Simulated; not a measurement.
# Sc_Si (+1) in a 54-atom cell of SiC (F-43m)

Aim: the structure, spin and electronic states of Sc_Si in SiC (F-43m) with charge +1. The model is a cell of 54 host atoms with 1 Si taken out and 1 Sc put in.

Calculated with an electronic-structure code; plane-wave PAW DFT, r2SCAN; relaxation and single points of a defect supercell at fixed charge in a uniform background.

### Step 1. Set-up

The cell holds 54 atoms: 26 Si, 27 C and 1 Sc. Its edges and angles: a = 9.242 Å, b = 9.242 Å, c = 9.242 Å, α = 60.0°, β = 60.0°, γ = 60.0°. It derives from SiC (space group F-43m). Nearest the centre at fractional (0.333, 0.667, 0.667): Sc35 at 0.00 Å, C30 at 1.89 Å, C34 at 1.89 Å, C36 at 1.89 Å, C18 at 1.89 Å, Si25 at 3.08 Å, Si23 at 3.08 Å, Si13 at 3.08 Å. The cell carries charge +1.

The host's dielectric constants go in as inputs: 7.06 for the electrons alone, 10.43 with the ions, computed on the host (DFPT, PBEsol, on the r2SCAN cell), and a cell off the functional's own equilibrium shifts the ionic part.

The cell's shortest repeat is 9.2 Å.

Spin is on, and the cell's moment is fixed at 2 μB.

### Step 2. Relaxing the atoms, r2SCAN

Random displacements of about 0.05 Å break the site symmetry at the start, so that the relaxation can reach a distorted minimum if there is one. Forces are taken on a 2×2×2 shifted mesh. The cell holds 1 electron fewer than the neutral one, with a uniform background that keeps it neutral on the whole. The moment is locked at 2 μB to get this spin state; other moments, where tried, are runs of their own.

Contents of qp1_M2.relax/input.yaml:

```yaml
crystal:
  lattice:
    - [0.0, 6.53488873, 6.53488873]
    - [6.53488873, 0.0, 6.53488873]
    - [6.53488873, 6.53488873, 0.0]
  atoms:
    - { symbol: Si, position: [0.0, 0.0, 0.0] }
    - { symbol: C, position: [0.08333333, 0.08333333, 0.08333333] }
    - { symbol: Si, position: [0.0, 0.0, 0.33333333] }
    - { symbol: C, position: [0.08333333, 0.08333333, 0.41666667] }
    - { symbol: Si, position: [0.0, 0.0, 0.66666667] }
    - { symbol: C, position: [0.08333333, 0.08333333, 0.75] }
    - { symbol: Si, position: [0.0, 0.33333333, 0.0] }
    - { symbol: C, position: [0.08333333, 0.41666667, 0.08333333] }
    - { symbol: Si, position: [0.0, 0.33333333, 0.33333333] }
    - { symbol: C, position: [0.08333333, 0.41666667, 0.41666667] }
    - { symbol: Si, position: [0.0, 0.33333333, 0.66666667] }
    - { symbol: C, position: [0.08333333, 0.41666667, 0.75] }
    - { symbol: Si, position: [0.0, 0.66666667, 0.0] }
    - { symbol: C, position: [0.08333333, 0.75, 0.08333333] }
    - { symbol: Si, position: [0.0, 0.66666667, 0.33333333] }
    - { symbol: C, position: [0.08333333, 0.75, 0.41666667] }
    - { symbol: Si, position: [0.0, 0.66666667, 0.66666667] }
    - { symbol: C, position: [0.08333333, 0.75, 0.75] }
    - { symbol: Si, position: [0.33333333, 0.0, 0.0] }
    - { symbol: C, position: [0.41666667, 0.08333333, 0.08333333] }
    - { symbol: Si, position: [0.33333333, 0.0, 0.33333333] }
    - { symbol: C, position: [0.41666667, 0.08333333, 0.41666667] }
    - { symbol: Si, position: [0.33333333, 0.0, 0.66666667] }
    - { symbol: C, position: [0.41666667, 0.08333333, 0.75] }
    - { symbol: Si, position: [0.33333333, 0.33333333, 0.0] }
    - { symbol: C, position: [0.41666667, 0.41666667, 0.08333333] }
    - { symbol: Si, position: [0.33333333, 0.33333333, 0.33333333] }
    - { symbol: C, position: [0.41666667, 0.41666667, 0.41666667] }
    - { symbol: Si, position: [0.33333333, 0.33333333, 0.66666667] }
    - { symbol: C, position: [0.41666667, 0.41666667, 0.75] }
    - { symbol: Si, position: [0.33333333, 0.66666667, 0.0] }
    - { symbol: C, position: [0.41666667, 0.75, 0.08333333] }
    - { symbol: Si, position: [0.33333333, 0.66666667, 0.33333333] }
    - { symbol: C, position: [0.41666667, 0.75, 0.41666667] }
    - { symbol: Sc, position: [0.33333333, 0.66666667, 0.66666667] }
    - { symbol: C, position: [0.41666667, 0.75, 0.75] }
    - { symbol: Si, position: [0.66666667, 0.0, 0.0] }
    - { symbol: C, position: [0.75, 0.08333333, 0.08333333] }
    - { symbol: Si, position: [0.66666667, 0.0, 0.33333333] }
    - { symbol: C, position: [0.75, 0.08333333, 0.41666667] }
    - { symbol: Si, position: [0.66666667, 0.0, 0.66666667] }
    - { symbol: C, position: [0.75, 0.08333333, 0.75] }
    - { symbol: Si, position: [0.66666667, 0.33333333, 0.0] }
    - { symbol: C, position: [0.75, 0.41666667, 0.08333333] }
    - { symbol: Si, position: [0.66666667, 0.33333333, 0.33333333] }
    - { symbol: C, position: [0.75, 0.41666667, 0.41666667] }
    - { symbol: Si, position: [0.66666667, 0.33333333, 0.66666667] }
    - { symbol: C, position: [0.75, 0.41666667, 0.75] }
    - { symbol: Si, position: [0.66666667, 0.66666667, 0.0] }
    - { symbol: C, position: [0.75, 0.75, 0.08333333] }
    - { symbol: Si, position: [0.66666667, 0.66666667, 0.33333333] }
    - { symbol: C, position: [0.75, 0.75, 0.41666667] }
    - { symbol: Si, position: [0.66666667, 0.66666667, 0.66666667] }
    - { symbol: C, position: [0.75, 0.75, 0.75] }
  host:
    repeats: [3, 3, 3]
    atoms:
      - { symbol: Si, position: [0.0, 0.0, 0.0] }
      - { symbol: C, position: [0.25, 0.25, 0.25] }
total_charge: 1
basis:
  ecutwfc: 500
  xc_grid: 2
hamiltonian:
  xc: r2scan
  pseudopotentials: { kind: paw, paw: { folder: soft_1 } }
kpoints:
  mp_grid: { grid: [2, 2, 2], shift: [0.5, 0.5, 0.5] }
magnetization:
  spin_polarized: true
  initial_magnetization: 2
  spin_locking: { lock_magnetization: hard }
scf:
  occupations: { method: fixed }
  max_iter: 80
output:
  forces: true
  charged_corrections:
    epsilon: 7.06
    static_epsilon: 10.43
    defect_position: [0.333333, 0.666667, 0.666667]
relax:
  f_tol: 0.02
  max_steps: 80
  random_displacement: { amplitude: 0.05, seed: 1461 }
checkpoint:
  write: "../qp1_M2.relax.run"
  compress: false
  write_wavefunctions: true
  write_every: 100000
```

Started as:

```console
dft run input.yaml --threads 4 --pin off --max-ram 7536MiB --backend cpu --events-out ev --progress --plain --runs-dir out
```

Numbers of over 12 decimals in the logs are rounded to 6 here.

The program printed:

```text
[... repeated set-up lines and file paths are left out, and long positions are rounded to six places ...]
Warning: This run holds its total moment fixed (magnetization.spin_locking.lock_magnetization: hard) and mixes its density by anderson or broyden (scf.mixing.algorithm, typed or taken by auto). [...]
Engine: dft, aarch64-unknown-linux-gnu
Pseudopotentials: kind: paw
Pseudopotential: Si, paw, valence charge 4, recommended cutoff 500 eV (meta_gga), soft_1/Si.paw
Pseudopotential: C, paw, valence charge 4, recommended cutoff 500 eV (meta_gga), soft_1/C.paw
Pseudopotential: Sc, paw, valence charge 11, recommended cutoff 500 eV (meta_gga), soft_1/Sc.paw
Functional definition: r2SCAN
  parameter k0 = 0.174
  parameter k1 = 0.065
  parameter a1 = 4.9479
  exchange = r2scan_x(k0 = k0, k1 = k1, a1 = a1)
  correlation = r2scan_c
Crystal: 54 atoms, lattice volume = 558.142 Å³
Basis set: ecut = 500 eV, 14163 PW (Γ), exchange–correlation on 144×144×144 points (8 copies of the dense FFT grid, shifted against one another)
Bands: 166, of which v1, the nominal top of the filled ones, is band 111 counted from 1 (110 counted from 0)
Symmetry: 1 space group operations
k-points: 4 of 8 (time reversal used)
Non-local potential: Si, projectors of the file, l = 0: 2, l = 1: 2, l = 2: 1
Non-local potential: C, projectors of the file, l = 0: 2, l = 1: 2, l = 2: 1
Non-local potential: Sc, projectors of the file, l = 0: 3, l = 1: 2, l = 2: 3, l = 3: 1
PAW form: soft (Blöchl's): semilocal exchange-correlation on the pseudo side does not see the compensation charge
PAW frozen core: Si, regenerated for the run's functional (the file was generated under x = pbe(κ = 0.804, μ = 0.219515), c = pbe(β = 0.066725))
PAW frozen core: C, regenerated for the run's functional (the file was generated under x = pbe(κ = 0.804, μ = 0.219515), c = pbe(β = 0.066725))
PAW frozen core: Sc, regenerated for the run's functional (the file was generated under x = pbe(κ = 0.804, μ = 0.219515), c = pbe(β = 0.066725))
PAW one-centre angular grid: Si, 302 points (default); XC on 160 Gauss nodes
PAW one-centre angular grid: C, 302 points (default); XC on 219 of its mesh's 2255 points in the sphere
PAW one-centre angular grid: Sc, 590 points (default); XC on 224 Gauss nodes
Initial density: superposition of atomic densities (chi_scale 0.1, normalization cell, long waves kept (reshape's long-wave potential 0.17 eV rms))
Starting moments: Σ|m| = 2 μB on 54 of 54 sites
Initial wavefunctions: pseudopotential atomic-orbital guess
Functional: x = r2scan, c = r2scan; τ floored in thin density (d = 2e-4 eV/Å³)
SCF iter   1: F=—  HF=-25613.912685 eV  |F-HF|=—  |Δ(HF+E_count)|=         —  Δρ=7.48e-2 (↑7.48e-2 ↓7.22e-2)  dr2=1.74e2  dr2_τ=3.78e0  dr2_m=3.46e-2  M=2.000 μB ∫|m|=2.002 μB  β_m=1.20  ethr=3.10e-3  ⟨swp⟩=4.0  Hψ=4608  notcnv=0  defer=410
preconditioner: auto → Resta (q_TF=auto, 2.340 Å⁻¹)  ε∞=4.1  [insulator: Δε(μ)=0.065 eV  Ē_g=13.103 eV  n_scr=112 (ndim 8)  ℏωp=23.0 eV  f_vac=0.000  ε∞_Penn≈4.1]
spin=Collinear: Resta preconditioning applied to the charge; magnetization (m = ρ↑ − ρ↓) channel mixes plain (no charge-response kernel on spin).
SCF iter   2: F=—  HF=-25580.275098 eV  |F-HF|=—  |Δ(HF+E_count)|=    3.36e1  Δρ=4.37e-2 (↑4.37e-2 ↓4.31e-2)  dr2=5.85e1  dr2_τ=1.92e-1  dr2_m=3.56e-3  M=2.000 μB ∫|m|=2.195 μB  β_m=1.20  ethr=3.10e-3  ⟨swp⟩=3.0  Hψ=2369  notcnv=0  defer=418  κ⁻¹=1.0e0(r=1)
SCF iter   3: F=—  HF=-25569.497583 eV  |F-HF|=—  |Δ(HF+E_count)|=    1.08e1  Δρ=2.15e-2 (↑1.59e-2 ↓2.15e-2)  dr2=6.97e0  dr2_τ=6.05e-2  dr2_m=2.39e-1  M=2.000 μB ∫|m|=2.551 μB  β_m=1.20  ethr=3.10e-3  ⟨swp⟩=3.5  Hψ=3107  notcnv=0  defer=410  κ⁻¹=6.9e-2(r=2)
SCF iter   4: F=—  HF=-25569.670505 eV  |F-HF|=—  |Δ(HF+E_count)|=   1.73e-1  Δρ=1.44e-2 (↑1.32e-2 ↓1.44e-2)  dr2=3.75e0  dr2_τ=1.34e-2  dr2_m=1.46e-2  M=2.000 μB ∫|m|=2.375 μB  β_m=1.20  ethr=3.10e-3  ⟨swp⟩=1.5  Hψ=1400  notcnv=0  defer=409  κ⁻¹=7.4e-3(r=3)
SCF iter   5: F=—  HF=-25569.910593 eV  |F-HF|=—  |Δ(HF+E_count)|=   2.40e-1  Δρ=7.40e-3 (↑5.54e-3 ↓7.40e-3)  dr2=1.00e0  dr2_τ=1.08e-2  dr2_m=3.78e-2  M=2.000 μB ∫|m|=2.270 μB  β_m=1.20  ethr=1.69e-3  ⟨swp⟩=2.9  Hψ=1542  notcnv=0  defer=420  κ⁻¹=1.4e-3(r=4)
SCF iter   6: F=—  HF=-25569.929179 eV  |F-HF|=—  |Δ(HF+E_count)|=   1.86e-2  Δρ=4.51e-3 (↑4.19e-3 ↓4.51e-3)  dr2=3.01e-1  dr2_τ=1.71e-3  dr2_m=2.95e-3  M=2.000 μB ∫|m|=2.224 μB  β_m=1.20  ethr=4.52e-4  ⟨swp⟩=2.0  Hψ=1440  notcnv=0  defer=419  κ⁻¹=7.2e-4(r=5)
SCF iter   7: F=—  HF=-25569.955251 eV  |F-HF|=—  |Δ(HF+E_count)|=   2.61e-2  Δρ=1.17e-3 (↑1.17e-3 ↓1.12e-3)  dr2=2.31e-2  dr2_τ=4.53e-4  dr2_m=1.02e-3  M=2.000 μB ∫|m|=2.220 μB  β_m=1.20  ethr=1.35e-4  ⟨swp⟩=2.5  Hψ=1637  notcnv=0  defer=424  κ⁻¹=2.4e-4(r=6)
SCF iter   8: F=—  HF=-25569.963123 eV  |F-HF|=—  |Δ(HF+E_count)|=   7.87e-3  Δρ=9.92e-4 (↑5.69e-4 ↓9.92e-4)  dr2=1.35e-2  dr2_τ=1.86e-4  dr2_m=1.14e-3  M=2.000 μB ∫|m|=2.222 μB  β_m=1.20  ethr=1.04e-5  ⟨swp⟩=2.9  Hψ=1838  notcnv=0  defer=424  κ⁻¹=4.8e-5(r=7)
SCF iter   9: F=—  HF=-25569.964236 eV  |F-HF|=—  |Δ(HF+E_count)|=   1.11e-3  Δρ=6.19e-4 (↑4.00e-4 ↓6.19e-4)  dr2=6.14e-3  dr2_τ=6.26e-5  dr2_m=3.07e-4  M=2.000 μB ∫|m|=2.223 μB  β_m=1.20  ethr=6.06e-6  ⟨swp⟩=2.0  Hψ=1665  notcnv=0  defer=424  κ⁻¹=1.5e-5(r=8)
SCF iter  10: F=—  HF=-25569.964304 eV  |F-HF|=—  |Δ(HF+E_count)|=   6.86e-5  Δρ=2.60e-4 (↑2.60e-4 ↓2.58e-4)  dr2=8.08e-4  dr2_τ=7.03e-6  dr2_m=5.30e-6  M=2.000 μB ∫|m|=2.222 μB  β_m=1.20  ethr=2.77e-6  ⟨swp⟩=2.0  Hψ=2208  notcnv=0  defer=424  κ⁻¹=3.3e-6(r=8)
SCF iter  11: F=—  HF=-25569.964607 eV  |F-HF|=—  |Δ(HF+E_count)|=   3.03e-4  Δρ=1.50e-4 (↑1.26e-4 ↓1.50e-4)  dr2=2.62e-4  dr2_τ=2.93e-6  dr2_m=1.20e-5  M=2.000 μB ∫|m|=2.222 μB  β_m=1.20  ethr=3.64e-7  ⟨swp⟩=2.5  Hψ=1859  notcnv=0  defer=424  κ⁻¹=1.3e-5(r=8)
SCF iter  12: F=—  HF=-25569.964696 eV  |F-HF|=—  |Δ(HF+E_count)|=   8.82e-5  Δρ=1.04e-4 (↑6.21e-5 ↓1.04e-4)  dr2=1.44e-4  dr2_τ=1.74e-6  dr2_m=1.09e-5  M=2.000 μB ∫|m|=2.222 μB  β_m=1.20  ethr=1.18e-7  ⟨swp⟩=2.2  Hψ=1719  notcnv=0  defer=424  κ⁻¹=5.4e-6(r=8)
SCF iter  13: F=—  HF=-25569.964719 eV  |F-HF|=—  |Δ(HF+E_count)|=   2.37e-5  Δρ=4.68e-5 (↑2.20e-5 ↓4.68e-5)  dr2=2.68e-5  dr2_τ=4.77e-7  dr2_m=3.13e-6  M=2.000 μB ∫|m|=2.222 μB  β_m=1.20  ethr=6.47e-8  ⟨swp⟩=2.0  Hψ=1813  notcnv=0  defer=424  κ⁻¹=1.3e-5(r=8)
SCF iter  14: F=—  HF=-25569.964722 eV  |F-HF|=—  |Δ(HF+E_count)|=   2.94e-6  Δρ=2.59e-5 (↑1.32e-5 ↓2.59e-5)  dr2=8.97e-6  dr2_τ=1.17e-7  dr2_m=8.25e-7  M=2.000 μB ∫|m|=2.222 μB  β_m=1.20  ethr=4.50e-9  ⟨swp⟩=4.4  Hψ=3714  notcnv=0  κ⁻¹=9.2e-6(r=8)
[...]
relax step   3: F+E_penalty+E_count = -25573.88761945 eV  Δ(F+E_penalty+E_count) = -4.695e-1 eV  max|allowed force component| = 9.985e-1 eV/Å  Δτ_max = 0.2000 Å  (11 SCF iters, dr2 threshold 1.00e-4 eV, accepted)
relax step   4: F+E_penalty+E_count = -25574.07715582 eV  Δ(F+E_penalty+E_count) = -1.895e-1 eV  max|allowed force component| = 1.474e-1 eV/Å  Δτ_max = 0.1136 Å  (9 SCF iters, dr2 threshold 1.00e-4 eV, accepted)
relax step   5: F+E_penalty+E_count = -25574.08058903 eV  Δ(F+E_penalty+E_count) = -3.433e-3 eV  max|allowed force component| = 6.020e-2 eV/Å  Δτ_max = 0.0463 Å  (12 SCF iters, dr2 threshold 1.36e-6 eV, accepted)
relax step   6: F+E_penalty+E_count = -25574.08254270 eV  Δ(F+E_penalty+E_count) = -1.954e-3 eV  max|allowed force component| = 5.204e-2 eV/Å  Δτ_max = 0.0320 Å  (12 SCF iters, accepted)
relax step   7: F+E_penalty+E_count = -25574.08356961 eV  Δ(F+E_penalty+E_count) = -1.027e-3 eV  max|allowed force component| = 1.059e-2 eV/Å  Δτ_max = 0.0085 Å  (10 SCF iters, dr2 threshold 4.52e-7 eV, accepted)
iter 1 solved again at ethr=2.35e-11 eV; its pass at ethr=3.10e-3 eV (dr2=5.22e-8 eV) is discarded
SCF iter   1: F=—  HF=-25574.083570 eV  |F-HF|=—  |Δ(HF+E_count)|=         —  Δρ=1.91e-6 (↑1.22e-6 ↓1.91e-6)  dr2=5.22e-8  dr2_τ=4.68e-10  dr2_m=2.90e-9  M=2.000 μB ∫|m|=2.222 μB  β_m=1.20  ethr=2.35e-11  ⟨swp⟩=1.0  Hψ=3128  notcnv=0  defer=390
SCF iter   2: F=-25574.083570 eV  HF=-25574.083570 eV  |F-HF|=1.02e-8  |Δ(HF+E_count)|=   7.88e-9  Δρ=1.29e-6 (↑9.04e-7 ↓1.29e-6)  dr2=3.14e-8  dr2_τ=1.44e-10  dr2_m=5.45e-10  M=2.000 μB ∫|m|=2.222 μB  ethr=2.35e-11  ⟨swp⟩=2.0  Hψ=3868  notcnv=0
SCF 8 converged in 2 iterations: F = -25574.083570 eV  dr2 = 3.14e-8
relax step   8: F+E_penalty+E_count = -25574.08356962 eV  Δ(F+E_penalty+E_count) = -1.076e-8 eV  max|allowed force component| = 1.053e-2 eV/Å  Δτ_max = 0.0000 Å  (2 SCF iters, accepted)
NSCF: frozen V_eff on 4 k-points
the band table was solved once a step of the walk had ended and its energy, with any forces and stress, was formed, with the checks that follow a solve (7650 applications of the Hamiltonian). They found nothing against the state; [...]
iter 1 solved again at ethr=1.41e-11 eV; its pass at ethr=3.10e-3 eV (dr2=3.13e-8 eV) is discarded
SCF iter   1: F=—  HF=-25574.083570 eV  |F-HF|=—  |Δ(HF+E_count)|=         —  Δρ=1.29e-6 (↑9.04e-7 ↓1.29e-6)  dr2=3.14e-8  dr2_τ=1.44e-10  dr2_m=5.45e-10  M=2.000 μB ∫|m|=2.222 μB  β_m=1.20  ethr=1.41e-11  ⟨swp⟩=1.0  Hψ=3688  notcnv=0
SCF iter   2: F=-25574.083570 eV  HF=-25574.083570 eV  |F-HF|=8.95e-10  |Δ(HF+E_count)|=   1.25e-9  Δρ=7.88e-7 (↑7.14e-7 ↓7.88e-7)  dr2=1.25e-8  dr2_τ=6.71e-11  dr2_m=3.90e-11  M=2.000 μB ∫|m|=2.222 μB  ethr=1.41e-11  ⟨swp⟩=3.0  Hψ=2834  notcnv=0
SCF 9 converged in 2 iterations: F = -25574.083570 eV  dr2 = 1.25e-8
NSCF: frozen V_eff on 4 k-points
the band table was solved once a step of the walk had ended and its energy, with any forces and stress, was formed, with the checks that follow a solve (4960 applications of the Hamiltonian). They found nothing against the state; [...]
SCF converged after 2 iterations
Stability not checked: this state was not tested for a lower state beside it, because the mixer in use, unlike msr1, does not test its closes by its own steps (another_mixer; see scf.mixing.algorithm and scf.lower_state_search)
Magnetization: 2.0000 μB (112.0000 up, 110.0000 down)
Absolute magnetization: 2.2266 μB (∫|ρ↑−ρ↓|, with the PAW one-centre terms)
Spin contamination: 0.0115 ħ² per cell (⟨S²⟩ above its minimum at these occupations)
Per-site moments (μB) at R_I (Å): [(-0.000252377, 0.777507), (0.00607409, 0.776285), (-0.000223431, 0.777525), [... 51 left out ...]
Free energy (F): -25574.083570 eV
Harris-Foulkes:  -25574.083570 eV  (|F-HF|=8.95e-10)
Internal energy: -25574.083570 eV  (E = F + TS)
E sigma→0 (E₀):  -25574.083570 eV
Fermi energy:    9.474072 (↑ 9.363626, ↓ 9.474072) eV
--- Per-component energies (eV) ---
  E_band       = 533.429925
  E_kinetic    = 3772.556550
  E_local      = -3512.474342  (includes V_loc(G=0)·N_el)
  E_nonlocal   = 1309.541029
  E_hartree    = 1238.154311
  E_xc         = -2760.570585
  E_vxc        = -3234.108801  (∫ρ·V_xc dr)
  E_paw        = -17218.808453  (= ΣΔE_a)
  E_vpaw       = -431.265274  (= ΣTr[D̂ρ^β])
  E_aug_tail   = 0.000402  (compensation charges beyond the density's cutoff)
  E_vtau       = 152.871984  (kinetic-family band-sum trace: ∫τ·v_τ [+ j·A + Jᵃ·Aᵃ] dr)
  E_ewald      = -8399.587833
  E_core_change = -2.894647  (= ΣΔE_core)
  E_smearing   = -0.000000  (= −TS)
  E_closure    = -0.000000  (closes the sum)
  E_deformation_potential = 18.364788  (in the stress; not in F)
  Σ components = -25574.083570   (vs F -25574.083570, Δ=0.00e0)
--- Forces (eV/Å), atoms counted from 1 ---
  atom   1  Si     0.00150443    -0.00223680    -0.00088573
  atom   2  C      0.00091747     0.00168728    -0.00070061
  [... 2 atoms left out ...]
  atom   5  Si    -0.00040327    -0.00016362    -0.00080635
  [... 7 atoms left out ...]
  atom  13  Si     0.00107753     0.00007069    -0.00194138
  [... 4 atoms left out ...]
  atom  18  C      0.00617873    -0.00123047    -0.00010142
  [... 4 atoms left out ...]
  atom  23  Si     0.00474645    -0.00022547     0.00215170
  [... 6 atoms left out ...]
  atom  30  C     -0.00405629     0.01018897    -0.00027032
  atom  31  Si     0.00014079    -0.00012376    -0.00294895
  [... 2 atoms left out ...]
  atom  34  C     -0.00484996    -0.00469345     0.01049201
  atom  35  Sc     0.00996013     0.00647916     0.00926774
  atom  36  C     -0.01057641    -0.00851277    -0.00848127
  [... 16 atoms left out ...]
  atom  53  Si    -0.00064475     0.00394062     0.00253387
  [... 1 atom left out ...]
  max |Σ_I F_I| component: 4.95e-3 eV/Å
--- Charged-cell corrections in eV (Makov–Payne, q = +1.000 e, ε = 10.430) ---
  F (periodic)     = -25574.083570  (uncorrected; the corrections below are reported, never added to it)
  E_corr1          = +0.242156  (monopole, q²α_M/2εL)
  F Makov-Payne    = -25573.841413  (F + E_corr1; no measured alignment; for a localised charge, not one spread in a band: unchecked)
  no potential alignment in this run, which stands beside a crystal: run the host's input off dft write-host-input, and read the two finished runs by dft place-levels (neither reads a slab, a wire or a sheet, whose cell leaves a vacuum)
--- Band table (eV; the first three rows and the last of 8) ---
  k-point 0 ↑: bands = ["-40.6804", "-18.5263", "-18.5145", "-18.4671", [... 158 left out ...] "18.0589", "18.2058", "18.2061", "18.4770"]
  k-point 1 ↑: bands = ["-40.6804", "-18.5263", "-18.5146", "-18.4671", [... 158 left out ...] "18.1134", "18.1168", "18.2120", "18.2545"]
  [... further k-points left out ...]
--- Relaxed structure (8 steps of the walk, 8 accepted, 0 SCFs on fresh bases) ---
  F+E_penalty+E_count = -25574.08356962 eV   max|allowed force component| = 1.053e-2 eV/Å
  atoms:
    - { symbol: Si, position: [-0.000533, 0.000382, 0.000705] }
    - { symbol: C, position: [0.082994, 0.083565, 0.083886] }
    [... 2 atoms left out ...]
    - { symbol: Si, position: [-0.002504, 0.004675, 0.666221] }
    [... 7 atoms left out ...]
    - { symbol: Si, position: [-0.002698, 0.665960, 0.005138] }
    [... 4 atoms left out ...]
    - { symbol: C, position: [0.050419, 0.761144, 0.761521] }
    [... 4 atoms left out ...]
    - { symbol: Si, position: [0.332445, 0.002826, 0.666480] }
    [... 6 atoms left out ...]
    - { symbol: C, position: [0.427240, 0.384357, 0.761494] }
    - { symbol: Si, position: [0.332475, 0.666339, 0.003233] }
    [... 2 atoms left out ...]
    - { symbol: C, position: [0.426648, 0.760492, 0.386724] }
    - { symbol: Sc, position: [0.331336, 0.665225, 0.667158] }
    - { symbol: C, position: [0.425220, 0.759106, 0.759353] }
    [... 16 atoms left out ...]
    - { symbol: Si, position: [0.668946, 0.666305, 0.666490] }
    [... 1 atom left out ...]
```

It took 7.3 min on 4 threads of Arm Neoverse V2, shared host; peak memory 3.4 GiB; 28 min of CPU time.

The steps of the relaxation:

```
step  energy less that of the first step (eV)  largest force component (eV/Å)
   1                                   0.0000                          5.3181
   2                                  -3.4534                          2.0509
   3                                  -3.9229                          0.9985
   4                                  -4.1124                          0.1474
   5                                  -4.1159                          0.0602
   6                                  -4.1178                          0.0520
   7                                  -4.1188                          0.0106
   8                                  -4.1188                          0.0105
```

The atoms that moved most (Å, from the sites as typed, ahead of the random displacement, the mean shift of all atoms taken out):

```
atom      dx      dy      dz  length
 C18   0.144  -0.141  -0.140   0.245
 C30  -0.140   0.143  -0.140   0.245
 C34  -0.131  -0.131   0.136   0.230
 C36   0.116   0.116   0.117   0.202
Si13   0.025   0.015  -0.020   0.035
Si25   0.015   0.025  -0.020   0.035
 Si5   0.023  -0.020   0.016   0.035
Si17  -0.011  -0.024  -0.023   0.035
```

The largest force component ends at 0.0105 eV/Å, within the tolerance of 0.02 eV/Å. The energy fell by 4.12 eV, counted from the randomly displaced start.

Neighbours of Sc35 at the end:

```
atom  distance (Å)
 C36         2.113
 C34         2.116
 C30         2.120
 C18         2.120
Si29         3.091
Si17         3.091
Si33         3.094
Si13         3.105
Si25         3.106
 Si5         3.111
Si47         3.111
Si21         3.115
Si51         3.115
Si31         3.116
Si53         3.122
Si23         3.122
```

(Part 1 of 2 ends here.)

[Logs are printed without paths, hosts, clocks, repeated set-up lines and the standing remarks that a program may print on its own settings, such as how far it seeks lower states.]

[Hosts, paths, dates, database ids (printed as entryN), source tags and the programs' standing remarks are cut or masked in the printed files.]

[A defect's name tells the site on which it was built; relaxed atoms can leave that site.]

[For some hosts the program warned that the k-mesh of the response run may be too coarse for force constants and the static dielectric constant; such warnings are not shown here.]
